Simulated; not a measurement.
# Charge state −1 of H_i (6-fold void) in LiTaF6 (R-3), part 3 of 3

Aim: the structure, spin and electronic states of H_i (6-fold void) in LiTaF6 (R-3) with charge −1. The model is a cell of 64 host atoms with 1 H put in.

Plane-wave PAW DFT, PBEsol; relaxation and single points of a defect supercell at fixed charge in a uniform background.

So far. Step 3 (Single point on the relaxed structure): Under PBEsol at one point at (¼, ¼, ¼), the highest filled state is spread over 3 of 65 atoms, and the lowest empty one, 2.62 eV above it, is spread over 10 of 65 atoms.

## (5) A twin run

Level of this step: plane-wave PAW DFT, PBEsol; relaxation of a defect supercell at fixed charge, one choice changed.

The first relaxation is repeated from another random start, with a change in its input.

The input, qm1.try2/input.yaml:

```yaml
crystal:
  lattice:
    - [2.78168807, 1.60600837, 4.54669953]
    - [-2.78168807, 1.60600837, 4.54669953]
    - [0.0, -3.21201669, 4.54669955]
  atoms:
    - { symbol: Li, position: [0.5, 0.5, 0.5] }
    - { symbol: Ta, position: [0.0, 0.0, 0.0] }
    - { symbol: F, position: [0.75164076, 0.24222292, 0.76398312] }
    - { symbol: F, position: [0.24222292, 0.76398312, 0.75164076] }
    - { symbol: F, position: [0.76398312, 0.75164076, 0.24222292] }
    - { symbol: F, position: [0.24835924, 0.75777708, 0.23601688] }
    - { symbol: F, position: [0.75777708, 0.23601688, 0.24835924] }
    - { symbol: F, position: [0.23601688, 0.24835924, 0.75777708] }
  supercell: [2, 2, 2]
  defects:
    - { interstitial: { symbol: H, position: [0.403011, 0.403011, 0.403011] } }
total_charge: -1
basis:
  ecutwfc: 420
  xc_grid: 2
hamiltonian:
  xc: pbesol
kpoints:
  mp_grid: { grid: [1, 1, 1], shift: [0.25, 0.25, 0.25] }
scf:
  occupations: { method: fixed }
  max_iter: 100
output:
  forces: true
  charged_corrections:
    epsilon: 2.05
    static_epsilon: 6.02
    defect_position: [0.403011, 0.403011, 0.403011]
relax:
  f_tol: 0.02
  max_steps: 40
  random_displacement: { amplitude: 0.15, seed: 3676 }
```

Run with:

```
$ dft run input.yaml --threads 4 --pin off --max-ram 6594MiB --backend cpu --events-out ev --progress --plain --runs-dir out
```

Numbers of over 12 decimals in the logs are rounded to 6 here.

What it wrote:

```text
[...]
Crystal: 65 atoms, lattice volume = 974.976 Å³
Basis set: ecut = 420 eV, 19063 PW (Γ), exchange–correlation on 150×150×150 points (8 copies of the dense FFT grid, shifted against one another)
Bands: 298, of which v1, the nominal top of the filled ones, is band 233 counted from 1 (232 counted from 0)
Symmetry: 1 space group operations
k-points: 1
[...]
SCF iter   1: F=—  HF=-118570.326171 eV  |F-HF|=—  |Δ(HF+E_count)|=         —  Δρ=2.53e-2  dr2=8.84e0  ethr=1.77e-3  ⟨swp⟩=5.0  Hψ=874  notcnv=0  defer=63
[...]
SCF iter  37: F=-118567.863218 eV  HF=-118567.863224 eV  |F-HF|=5.82e-6  |Δ(HF+E_count)|=   3.66e-7  Δρ=1.52e-5  dr2=6.66e-6  ethr=2.15e-9  ⟨swp⟩=2.0  Hψ=692  notcnv=0
SCF 1 converged in 37 iterations: F = -118567.863218 eV  dr2 = 6.66e-6
[...]
relax step   1: F+E_penalty+E_count = -118567.86321778 eV  Δ(F+E_penalty+E_count) = +0.000e0 eV  max|allowed force component| = 1.058e1 eV/Å  Δτ_max = 0.0000 Å  (37 SCF iters, dr2 threshold 1.00e-5 eV, accepted)
[...]
relax step   2: F+E_penalty+E_count = -118576.83530162 eV  Δ(F+E_penalty+E_count) = -8.972e0 eV  max|allowed force component| = 3.235e0 eV/Å  Δτ_max = 0.1949 Å  (35 SCF iters, dr2 threshold 1.00e-4 eV, accepted)
[...]
relax step   5: F+E_penalty+E_count = -118580.61219430 eV  Δ(F+E_penalty+E_count) = -5.540e-1 eV  max|allowed force component| = 1.233e0 eV/Å  Δτ_max = 0.1953 Å  (6 SCF iters, dr2 threshold 1.00e-4 eV, accepted)
[...]
relax step  10: F+E_penalty+E_count = -118581.13074936 eV  Δ(F+E_penalty+E_count) = -2.335e-3 eV  max|allowed force component| = 8.895e-2 eV/Å  Δτ_max = 0.0519 Å  (6 SCF iters, dr2 threshold 2.07e-6 eV, accepted)
[...]
relax step  14: F+E_penalty+E_count = -118581.13477397 eV  Δ(F+E_penalty+E_count) = -5.136e-4 eV  max|allowed force component| = 1.182e-2 eV/Å  Δτ_max = 0.0318 Å  (7 SCF iters, accepted)
[...]
SCF converged after 7 iterations
Free energy (F): -118581.134774 eV
[...]
Internal energy: -118581.134774 eV  (E = F + TS)
E sigma→0 (E₀):  -118581.134774 eV
Fermi energy:    2.634036 eV
[...]
--- Forces (eV/Å), atoms counted from 1 ---
  atom   1  Li     0.00039855     0.00046418     0.00185804
  atom   2  Ta     0.00227850    -0.00013914    -0.01182089
  [... 10 atoms left out ...]
  atom  13  F     -0.00032856     0.00568397    -0.00745357
  atom  14  F     -0.00512953     0.00206180    -0.00531118
  [... 4 atoms left out ...]
  atom  19  F      0.00255570     0.00054452    -0.00278248
  [... 3 atoms left out ...]
  atom  23  F      0.00239417     0.00377865    -0.00320847
  atom  24  F      0.00020934    -0.00403676    -0.00304809
  [... 11 atoms left out ...]
  atom  36  F     -0.00554329    -0.00570084    -0.00447867
  [... 1 atom left out ...]
  atom  38  F     -0.00411138     0.00278592    -0.00373999
  [... 1 atom left out ...]
  atom  40  F      0.00088354    -0.00584779    -0.00491482
  [... 17 atoms left out ...]
  atom  58  Ta     0.00181435     0.00174078     0.00436374
  [... 6 atoms left out ...]
  atom  65  H      0.00283097    -0.00291770    -0.00595944
  max |Σ_I F_I| component: 4.83e-5 eV/Å
--- Charged-cell corrections in eV (Makov–Payne, q = -1.000 e, ε = 6.020) ---
[...]
E_corr1          = +0.348364  (monopole, q²α_M/2εL)
[...]
--- Band table (eV) ---
[...]
--- Relaxed structure (14 steps of the walk, 14 accepted, 0 SCFs on fresh bases) ---
  F+E_penalty+E_count = -118581.13477397 eV   max|allowed force component| = 1.182e-2 eV/Å
  atoms:
    - { symbol: Li, position: [0.249668, 0.248630, 0.249295] }
    - { symbol: Ta, position: [-0.001113, -0.002219, -0.001622] }
    [... 10 atoms left out ...]
    - { symbol: F, position: [0.395618, 0.352161, 0.661850] }
    - { symbol: F, position: [0.132186, 0.378614, 0.609929] }
    [... 4 atoms left out ...]
    - { symbol: F, position: [0.353302, 0.660938, 0.394834] }
    [... 3 atoms left out ...]
    - { symbol: F, position: [0.377842, 0.608191, 0.132732] }
    - { symbol: F, position: [0.108589, 0.631827, 0.380531] }
    [... 11 atoms left out ...]
    - { symbol: F, position: [0.662518, 0.394236, 0.353114] }
    [... 1 atom left out ...]
    - { symbol: F, position: [0.631135, 0.378844, 0.110046] }
    [... 1 atom left out ...]
    - { symbol: F, position: [0.610524, 0.130960, 0.379083] }
    [... 17 atoms left out ...]
    - { symbol: Ta, position: [0.491944, 0.490905, 0.491498] }
    [... 6 atoms left out ...]
    - { symbol: H, position: [0.427129, 0.425542, 0.426317] }
```

The job ended after 3.2 min (4 threads of Arm Neoverse V2, shared host; peak memory 1.8 GiB).

The change under test: another random start. Keys that steer the run, such as step limits, occupations and the start, can differ too, as the input shows.

The steps of the relaxation:

```tsv
step	energy less that of the first step (eV)	largest force component (eV/Å)
1	0.0000	10.5801
2	-8.9721	3.2352
3	-11.2342	2.2608
4	-12.1949	1.6211
5	-12.7490	1.2325
6	-13.0472	1.0644
7	-13.2495	0.0900
8	-13.2595	0.1124
9	-13.2652	0.0715
10	-13.2675	0.0890
11	-13.2692	0.0631
12	-13.2710	0.0160
13	-13.2710	0.0159
14	-13.2716	0.0118
```

The atoms that moved most (Å, from the sites as typed, ahead of the random displacement, the mean shift of all atoms taken out):

```tsv
atom	dx	dy	dz	length
H65	0.003	0.000	0.644	0.644
F36	0.156	0.319	0.289	0.458
F13	0.202	-0.294	0.287	0.457
F19	-0.353	-0.027	0.282	0.452
Li49	-0.002	-0.187	-0.154	0.242
Li41	-0.160	0.093	-0.155	0.241
Li25	0.161	0.090	-0.154	0.240
Ta58	0.000	0.000	-0.226	0.226
```

With the change (another random start) the relaxation ends 0.000 eV above the first, level with it.

## (6) Results

```
charge                                                                 : −1
total moment                                                           : none, the run has no spin polarisation
energy gained in the first finished relaxation of this state as set up : 3.57 eV, from the start as set up
largest displacement from the places given at the start                : 0.65 Å
neighbours of H65                                                      : Ta 1.78, F 2.21, F 2.21, F 2.21, F 3.03, F 3.03, F 3.05 Å
highest filled state at the first k-point                              : spread over 3 of 65 atoms
lowest empty state at the first k-point                                : 2.62 eV above it, spread over 10 of 65 atoms
```

At charge −1 the cell relaxes by 3.57 eV from its start (a figure that depends in part on that start) in its first finished relaxation; after the last one (PBEsol) atoms stand up to 0.65 Å from the places given at the start; at the first k-point the highest filled state is spread over 3 of 65 atoms and the lowest empty one lies 2.62 eV above it. The energy fell by 3.569 eV from the randomly displaced start; against the sites as typed, H65 ends farthest off, by 0.65 Å, once the mean shift is taken out. H65 ends 0.65 Å from where it was put, so the defect's name tells the start alone. Atoms in the farther half of the cell moved by 0.10 Å (median): the host may distort by itself, the coarse k-points may move its atoms, or the cell is too small for the defect's strain, so these moves and energies may not be those of an isolated defect. With the change (another random start) the relaxation ends 0.000 eV above the first, level with it. Limits: one k-point off the zone centre stands for the whole zone; PBEsol makes the gap too small and tends to spread out bound carriers; spin–orbit coupling, which can matter with heavy atoms, is left out.

[Logs are printed without paths, hosts, clocks, repeated set-up lines and the standing remarks that a program may print on its own settings, such as how far it seeks lower states.]

[Hosts, paths, dates, database ids (printed as entryN), source tags and the programs' standing remarks are cut or masked in the printed files.]

[A defect's name tells the site on which it was built; relaxed atoms can leave that site.]

[For some hosts the program warned that the k-mesh of the response run may be too coarse for force constants and the static dielectric constant; such warnings are not shown here.]
